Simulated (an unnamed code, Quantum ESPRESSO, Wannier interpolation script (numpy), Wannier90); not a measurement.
## Berry curvature and Hall response of VS2

Aim: the intrinsic anomalous Hall and Nernst conductivities of VS2, and how far they are converged.

Main program and level: unnamed code; PBE, plane waves, spinors with spin–orbit coupling; Wannier interpolation.

Report form: the programs' logs are mostly left out.

### Step 1. The starting structure

Symmetry: R-3m, No. 166, trigonal system. Conventional cell: a = 3.269 Å, b = 3.269 Å, c = 18.424 Å, α = 90.00°, β = 90.00°, γ = 120.00°. V has 6 S at 2.36 Å nearest. Nearest to S lie 3 V at 2.36 Å. Farther neighbours and most contacts between anions are not listed.

The cell is taken from the Materials Project. The cell comes from a database of computed structures and need not be a phase that has been made.

### Step 2. The state with spin–orbit coupling

Without spin–orbit coupling the anomalous Hall conductivity of a collinear magnet vanishes, so the run uses two-component states. It also sets the energy scale for the windows of the Wannier step. With the coupling on, the direction of the moments lowers the symmetry and decides which components may be finite. A path through the zone is solved too, as a test for the model.

Starting order: parallel moments, majority spin along (0.00, 0.00, 1.00).

input.yaml reads:

```yaml
crystal:
  lattice:
    - [1.6342749416, 0.9435490774, 6.1413421183]
    - [-1.6342749416, 0.9435490774, 6.1413421183]
    - [0.0, -1.8870981549, 6.1413421183]
  atoms:
    - { symbol: V, position: [0.0, 0.0, 0.0], spin: 2.0, spin_axis: [0.0, 0.0, 1.0] }
    - { symbol: S, position: [0.74390663, 0.74390663, 0.74390663] }
    - { symbol: S, position: [0.25609337, 0.25609337, 0.25609337] }
kpoints:
  mp_grid: { grid: [8, 8, 8] }
  band_path:
    path:
      - [0.0, 0.0, 0.0]
      - [0.5, 0.5, 0.5]
      - [0.8175967246, 0.1824032754, 0.5]
      - [0.5, -0.1824032754, 0.1824032754]
      - [0.5, 0.0, 0.0]
      - [0.0, 0.0, 0.0]
    npoints: 15
scf:
  occupations: { method: fermi_dirac, width: 0.05 }
  n_extra_bands: 13
  max_iter: 120
hamiltonian:
  xc: pbe
  pseudopotentials: { kind: nc_fr }
magnetization:
  noncollinear: true
  spin_orbit: true
basis:
  ecutwfc: 910.0
output:
  write_bands: true
  eigenvalues: true
checkpoint:
  write: ck
```

Started as:

```bash
> dft run input.yaml --threads 4 --pin off --max-ram 9216MiB --backend cpu --events-out ev --progress --plain --runs-dir out
```

It took 67 s on 4 threads of Arm Neoverse V1, shared host; peak memory 1 GiB.

Numbers from this step:

```
Fermi energy  : 7.902 eV
magnetization : 0.7241 μB
```

Spin moment about the atom, smooth weight 0.5 Å wide by atom:

| atom | x (μB) | y (μB) | z (μB) | size |
| --- | --- | --- | --- | --- |
| V1 | 0.000 | 0.000 | 0.686 | 0.686 |
| S2 | 0.000 | 0.000 | -0.017 | 0.017 |
| S3 | 0.000 | 0.000 | -0.017 | 0.017 |

The largest moment ends at 0.69 μB, far under the largest typed one.

The cutoff lies under the one recommended for these potentials, to save time; total energies need not be converged at it.

### Step 3. The Wannier set

Hall sums need up to millions of k-points, far too many to solve directly. Wannier functions carry the Hamiltonian from a coarse mesh to any point. States in the frozen window are kept exactly on the mesh, and the wide outer window gives the s and p orbitals states to project on.

Trial orbitals: V 4s, V 3d, S 3s and S 3p (28 spinor functions). The windows are counted from the Fermi energy of the run before: outer to 13.2 eV above it, frozen to 3.0 eV.

input.yaml, the sections that differ from step 2:

```yaml
kpoints:
  mp_grid: { grid: [8, 8, 8] }
checkpoint:
  read: ck
  post_process_only: true
output:
  wannier:
    kmesh: [5, 5, 5]
    projections:
      - { species: V, l: s, shell: 4 }
      - { species: V, l: d, shell: 3 }
      - { species: S, l: s, shell: 3 }
      - { species: S, l: p, shell: 3 }
    seedname: w
    disentanglement: { window: [-6.62, 21.05], frozen_window: [-6.62, 10.9] }
# crystal, scf, hamiltonian, magnetization, basis: as in step 2
```

Elapsed: 55 s, on 4 threads; peak memory 1.2 GiB; 3.5 min of CPU time.

The run warns that some states missed the solver's threshold; the test on the path below shows whether that reached the model.

The run wrote the overlaps, projections and energies for the next step.

### Step 4. Berry-phase sums

The Berry curvature peaks sharply where spin–orbit coupling splits states near the Fermi energy, so the sum is repeated on finer meshes, and a temperature smooths the occupation step.

A script picks the subspace from the projections, lowers the spread by a short descent, and takes spin and orbital operators from the orthonormalised projections. Pairs of states closer than 0.02 eV are damped in the spin and orbital sums (the key broadening serves the optics alone). Meshes are rounded to multiples of the Wannier mesh, and the results are averaged over the point group, which imposes its zeros and equalities. The tops of the windows are set anew from the energies on the Wannier mesh. Vectors are given as (σ_yz, σ_zx, σ_xy). The axis is that of the majority spin, which the programs print as a positive magnetization (up less down electrons); the magnetic moment of electrons points against their spin, so papers that count along it give the other sign.

berry.in reads:

```
seed = w
model = projections
fermi_energy = 7.90168
temperature = 300
threads = 4
electrons = 17
moments = 0.000 0.000 0.686  -0.000 -0.000 -0.017  0.000 -0.000 -0.017
meshes = 30 30 30  60 60 60  90 90 90
reduce_mesh = true
outer_window = -6.62 20.63
frozen_window = -6.62 10.90
subspace_iterations = 15
spread_steps = 150
start = atomic
broadening = 0.05
plane = -0.5 -0.0 -0.5  1 0 0  0 0 1
plane_points = 61
node_window = 0.2
node_mesh = 14
tight_binding_limit = true
bands_file = bands.tsv
path = 0 0 0  0.5 0.5 0.5  0.81759672 0.18240328 0.5  0.5 -0.18240328 0.18240328  0.5 -0 0  0 0 0
check_window = 1.5
```

Started as:

```bash
> python berry.py berry.in
```

Elapsed: 84 s, on 4 threads; peak memory 0.43 GiB; 4.3 min of CPU time.

Counting electrons on the dense mesh moves the Fermi energy by -38 meV from the typed one; the mesh and smearing of the self-consistent run and the miss of the model all enter. All sums of the script use the moved value.

The model follows the run's bands within 1.5 eV of the Fermi energy to 9.6 meV r.m.s. and 48 meV at worst, inside the 50 and 400 meV that were set as limits.

Wannier model against the run's bands. The electronic bands at the labelled points (eV, zero at the Fermi level of the self-consistent run; # counts the bands kept):

| point | #9 | #10 | #11 | #12 | #13 | #14 | #15 | #16 |
| --- | --- | --- | --- | --- | --- | --- | --- | --- |
| Γ | -0.68 | -0.67 | -0.27 | 0.05 | 0.12 | 0.14 | 0.20 | 0.20 |
| 0.47 of the way | -0.67 | -0.67 | 0.01 | 0.09 | 0.10 | 0.10 | 0.18 | 0.21 |
| T | -0.67 | -0.67 | -0.02 | 0.06 | 0.07 | 0.15 | 0.20 | 0.21 |
| 0.47 of the way | -2.49 | -2.26 | -1.46 | -1.44 | -0.32 | 0.34 | 0.53 | 0.86 |
| H2 | -2.89 | -2.78 | -2.74 | -2.65 | 0.15 | 0.48 | 0.55 | 1.02 |
| 0.47 of the way | -2.90 | -2.79 | -2.78 | -2.69 | 0.16 | 0.48 | 0.56 | 1.03 |
| H0 | -2.89 | -2.77 | -2.74 | -2.64 | 0.15 | 0.47 | 0.56 | 1.02 |
| 0.47 of the way | -2.91 | -2.82 | -2.72 | -2.65 | -0.05 | 0.46 | 0.66 | 0.70 |
| L | -2.48 | -2.44 | -1.49 | -1.43 | -0.90 | -0.19 | 0.28 | 0.81 |
| 0.53 of the way | -1.55 | -1.27 | -1.12 | -1.11 | -0.67 | 0.11 | 0.66 | 0.69 |
| Γ | -0.68 | -0.67 | -0.27 | 0.05 | 0.12 | 0.14 | 0.20 | 0.20 |

The same for DFT:

| point | #9 | #10 | #11 | #12 | #13 | #14 | #15 | #16 |
| --- | --- | --- | --- | --- | --- | --- | --- | --- |
| Γ | -0.68 | -0.67 | -0.27 | 0.05 | 0.12 | 0.14 | 0.20 | 0.20 |
| T | -0.67 | -0.67 | -0.02 | 0.06 | 0.07 | 0.14 | 0.20 | 0.21 |
| H2 | -2.88 | -2.77 | -2.70 | -2.62 | 0.15 | 0.45 | 0.54 | 1.02 |
| H0 | -2.88 | -2.77 | -2.70 | -2.62 | 0.15 | 0.45 | 0.54 | 1.02 |
| L | -2.44 | -2.41 | -1.49 | -1.44 | -0.91 | -0.20 | 0.28 | 0.82 |
| Γ | -0.68 | -0.67 | -0.27 | 0.05 | 0.12 | 0.14 | 0.20 | 0.20 |

On the meshes from coarse to fine the Hall conductivity along the spin axis at 300 K reads -78, -108 and -104 S/cm. The last step changes it by about 4 %.

On the meshes from coarse to fine the spin Hall component z:xy at 300 K reads 18, 9 and 10 (hbar/e) S/cm. The value is small, and the last step changes it by about 1.

T = 300 K, mesh [90, 90, 90]. Anomalous Hall conductivity, xy against shift of the Fermi energy, zero at the neutral filling:

| shift of the Fermi energy (eV) | anomalous Hall conductivity, xy (S/cm) |
| --- | --- |
| -1.50 | -104 |
| -1.35 | 5.4 |
| -1.20 | -25.7 |
| -1.05 | -106 |
| -0.95 | -69.1 |
| -0.80 | 23.8 |
| -0.65 | 72.8 |
| -0.50 | 78.7 |
| -0.35 | 69.9 |
| -0.20 | 71 |
| -0.05 | -9.9 |
| 0.00 | -104 |
| 0.05 | -215 |
| 0.20 | -190 |
| 0.35 | -63.3 |
| 0.50 | 286 |
| 0.65 | 415 |
| 0.80 | 35.3 |
| 0.95 | -47.1 |
| 1.05 | -54.4 |
| 1.20 | -14.1 |
| 1.35 | -525 |
| 1.50 | -137 |

T = 300 K, mesh [90, 90, 90]. The anomalous Nernst conductivity, xy by shift of the Fermi energy, zero at the neutral filling:

| shift of the Fermi energy (eV) | anomalous Nernst conductivity, xy (A/(m K)) |
| --- | --- |
| -1.50 | -0.424 |
| -1.40 | -0.46 |
| -1.35 | -0.29 |
| -1.25 | 0.302 |
| -1.20 | 0.403 |
| -1.10 | 0.352 |
| -1.00 | -0.277 |
| -0.95 | -0.639 |
| -0.85 | -0.373 |
| -0.75 | -0.277 |
| -0.70 | -0.312 |
| -0.60 | -0.018 |
| -0.55 | -0.04 |
| -0.45 | -0.034 |
| -0.35 | 0.225 |
| -0.30 | 0.117 |
| -0.20 | -0.09 |
| -0.10 | 0.6 |
| -0.05 | 1.11 |
| 0.00 | 1.51 |
| 0.05 | 1.38 |
| 0.10 | 0.524 |
| 0.20 | -1.34 |
| 0.30 | -0.444 |
| 0.35 | -0.351 |
| 0.45 | -2.53 |
| 0.55 | -1.63 |
| 0.60 | 1.08 |
| 0.70 | 1.32 |
| 0.75 | 2.85 |
| 0.85 | 0.403 |
| 0.95 | 0.538 |
| 1.00 | 0.014 |
| 1.10 | -0.231 |
| 1.20 | 0.105 |
| 1.25 | 1.11 |
| 1.35 | 3.63 |
| 1.40 | -1.83 |
| 1.50 | -1.93 |

Bands and moments of 0 K. The anomalous Nernst conductivity, xy by T:

| T (K) | anomalous Nernst conductivity, xy (A/(m K)) |
| --- | --- |
| 50 | 0.385 |
| 100 | 0.682 |
| 150 | 0.925 |
| 200 | 1.15 |
| 300 | 1.51 |
| 400 | 1.73 |
| 500 | 1.82 |

T = 300 K, mesh [90, 90, 90]. Table of spin Hall conductivity, z:xy by shift of the Fermi energy, zero at the neutral filling:

| shift of the Fermi energy (eV) | spin Hall conductivity, z:xy ((hbar/e) S/cm) |
| --- | --- |
| -1.50 | -13.5 |
| -1.35 | 52.8 |
| -1.20 | 56.5 |
| -1.05 | 47.4 |
| -0.95 | 44.9 |
| -0.80 | 49.9 |
| -0.65 | 26.1 |
| -0.50 | 27.5 |
| -0.35 | 29.4 |
| -0.20 | 40.6 |
| -0.05 | 26.1 |
| 0.00 | 10.1 |
| 0.05 | 13.9 |
| 0.20 | 83.9 |
| 0.35 | 111 |
| 0.50 | 33.4 |
| 0.65 | -23.2 |
| 0.80 | 5.5 |
| 0.95 | -24.4 |
| 1.05 | -23.2 |
| 1.20 | -13.8 |
| 1.35 | -249 |
| 1.50 | -69.7 |

The orbital current is built from atom-centred L of all projected shells; its size, and at times its sign, hang on that choice and on the model.

T = 300 K, mesh [90, 90, 90]. The orbital Hall conductivity, z:xy by shift of the Fermi energy, zero at the neutral filling:

| shift of the Fermi energy (eV) | orbital Hall conductivity, z:xy ((hbar/e) S/cm) |
| --- | --- |
| -1.50 | 2441 |
| -1.35 | 1435 |
| -1.20 | 530 |
| -1.05 | 66.5 |
| -0.95 | -165 |
| -0.80 | -287 |
| -0.65 | -487 |
| -0.50 | -451 |
| -0.35 | -449 |
| -0.20 | -461 |
| -0.05 | -655 |
| 0.00 | -773 |
| 0.05 | -925 |
| 0.20 | -1802 |
| 0.35 | -1953 |
| 0.50 | -1109 |
| 0.65 | -932 |
| 0.80 | -1401 |
| 0.95 | -2043 |
| 1.05 | -2373 |
| 1.20 | -2199 |
| 1.35 | -1720 |
| 1.50 | -984 |

Sign(Ω) log10(1 + |Ω|/Å²), Ω along z of the filled states over k along [1.0, 0.0, 0.0] and k along [0.0, 0.0, 1.0].

Ten even steps from '_' (-0.05) to '@' (0.75), each cell a mean:
```
____________________________________________________________
____________________________________________________________
____________________________________________________________
____________________________________________________________
____________________________________________________________
____________________________________________________________
________________________________________..__________________
______________________________............__________________
__________________________..::::----::....__________________
________________________..::==****==::..____________________
______________________..--**%%##@@==::..____________________
____________________..::==@@##%%**--..______________________
____________________..::==****==::..________________________
__________________....::----::::..__________________________
__________________............______________________________
__________________..________________________________________
____________________________________________________________
____________________________________________________________
____________________________________________________________
____________________________________________________________
____________________________________________________________
____________________________________________________________
```
Columns: k along [1.0, 0.0, 0.0] from -0.5 to 0.5; rows upwards: k along [0.0, 0.0, 1.0] from -0.5 to 0.5.

Touching points found near the Fermi energy:

| k1 | k2 | k3 | lower band of the model | E - EF (eV) | Chern number (0: line or unresolved) |
| --- | --- | --- | --- | --- | --- |
| 0.2302 | 0.2302 | 0.2302 | 16 | 0.131 | -1 |
| 0.2386 | 0.2386 | 0.2386 | 17 | 0.142 | 1 |
| -0.2386 | -0.2386 | -0.2386 | 17 | 0.142 | -1 |

### Step 5. A variant

This run tests a mistake that is easy to make.

berry.in reads:

```
seed = w
model = projections
fermi_energy = 7.90168
temperature = 300
threads = 4
moments = 0.000 0.000 0.686  -0.000 -0.000 -0.017  0.000 -0.000 -0.017
meshes = 30 30 30  60 60 60
reduce_mesh = true
outer_window = -6.62 20.63
subspace_iterations = 15
spread_steps = 150
start = atomic
broadening = 0.05
use_projections = 2
frozen_window = 7.80 8.00
bands_file = bands.tsv
path = 0 0 0  0.5 0.5 0.5  0.81759672 0.18240328 0.5  0.5 -0.18240328 0.18240328  0.5 -0 0  0 0 0
check_window = 1.5
```

Started as:

```bash
> python berry.py berry.in
```

Run time: 6.4 s. Hardware: 4 threads; peak memory 0.29 GiB; 13 s of CPU time.

The run finished. A setting was moved off its sound value on purpose, so it serves as a test and not as the result.

The fault put into the input: d and f orbitals alone for bands with s and p character (use_projections = "2" and frozen_window = "7.80 8.00").

Side by side:

| quantity | this run | first run | difference |
| --- | --- | --- | --- |
| miss along the path near the Fermi energy, r.m.s. (eV) | 0.39641 | 0.0095837 | 0.387 |
| miss along the path near the Fermi energy, largest (eV) | 1.4328 | 0.048033 | 1.38 |
| total spread (Å²) | 12.986 | 37.149 | -24.2 |
| Hall conductivity along the spin axis (S/cm) | 288 | -104 | 392 |
| spin Hall conductivity ((hbar/e) S/cm) | 34 | 10 | 24 |

The Hall conductivity along the spin axis changes sign: 288 S/cm against -104 S/cm.

States near the Fermi energy mix d with s and p character, which a model of d functions alone can't follow. The s and p orbitals have to be projected too.

### Step 6. A variant

input.yaml: that of step 3 with these lines changed.

```diff
@@ -35,2 +35,7 @@
     seedname: w
-    disentanglement: { window: [-6.62, 21.05], frozen_window: [-6.62, 10.9] }
+    disentanglement: { window: [-6.62, 8.4], conv_tol: 1.0e-07, mix: 1.0 }
+    minimise: true
+    conv_tol: 1.0e-05
+    max_iter: 1500
+    write_tb: true
+    ahc: { kmesh: [15, 15, 15], sigma_tolerance_s_per_cm: 50.0 }
```

Started as:

```bash
> dft run input.yaml --threads 4 --pin off --max-ram 9216MiB --backend cpu --events-out ev --progress --plain --runs-dir out
```

The job ended after 36 s (4 threads; peak memory 0.77 GiB).

The run ended with an error.

The program's message: “Error: output.wannier: at mesh point 0 (counted from 0) output.wannier.disentanglement.window holds 21 states for 28 functions, beside 0 of inner shells that are left out. Raise the window's top, and …”

The fault put into the input: outer window too narrow.

The subspace is picked from the outer window, which must hold at least as many states as functions at every k-point. Its top has to go up.

### Step 7. A check by hand

The volume an atom is 18.94 Å³, and its cube root, d = 2.67 Å, serves as a length scale. One conductance quantum over that length gives (e²/h)/d = 3.874×10⁻⁵ S / 2.67×10⁻⁸ cm = 1451 S/cm. The computed -104 S/cm is -0.07 of that. For a sample with a resistivity of 50 μΩ cm (σ = 2×10⁴ S/cm, a value assumed for the example) the Hall angle would be -104/20000 = -0.52 %.

### Step 8. Outcome

| Item | Value |
| --- | --- |
| state | ferromagnetic |
| anomalous Hall conductivity at 300 K (yz, zx, xy) | 0, 0, -104 S/cm |
| anomalous Nernst conductivity at 300 K (yz, zx, xy) | 0, 0, 1.51 A/(m K) |
| spin Hall conductivity z:xy (spin:current,field) at 300 K | 10 (hbar/e) S/cm |
| Wannier functions | 28, miss along the path 9.6 meV r.m.s. near the Fermi energy |

At 300 K the intrinsic Hall conductivity along the spin axis is -104 S/cm. The spin Hall conductivity z:xy is 10 (hbar/e) S/cm (in doubt, see below). In doubt: the spin Hall value (on the coarsest mesh the averaging over the point group removed a part that isn't small against it). A shift of the Fermi energy by ±0.1 eV moves the largest component between -291 and 48.7 S/cm, so doping, disorder or another functional can change it much. Leaving out the off-diagonal position elements (the tight-binding limit) moves the Hall vector by 0.77 %. The Nernst value follows the slope of the Hall curve: the Mott formula on that slope gives 1.5 A/(m K) against 1.5 from the full integral. The curvature on the map reaches about 14 Å². The search found 3 touching points with a Chern number within 0.2 eV of the Fermi energy; their charges sum to -1, so the list is not whole. In the results only the spin Hall component with the spin along the moments is given; where spin–orbit splittings are small, it also hangs on the damping of close pairs (0.02 eV here). Only the intrinsic part is computed; wherever there are carriers, scattering adds side-jump and skew parts of either sign. The moments ended far under the typed ones, so the state and its Hall response may hang strongly on the settings. The cell comes from a database of computed structures and need not be a phase that has been made.

[Logs and program files are shortened in this print: banners, set-up blocks, solver, clock and traceback lines can be left out without a mark of their own.]

[Logs are printed without paths, hosts, clocks, repeated set-up lines and the standing remarks that a program may print on its own settings, such as how far it seeks lower states.]

[Hosts, paths, dates, database ids (printed as entryN), source tags and the programs' standing remarks are cut or masked in the printed files.]

[Where a cell is said to come from a database of computed structures, the database is the Materials Project.]

[Lattice constants of own cells that a recipe calls measured were typed without a cited source.]

[This study's Quantum ESPRESSO runs used version 7.5.]
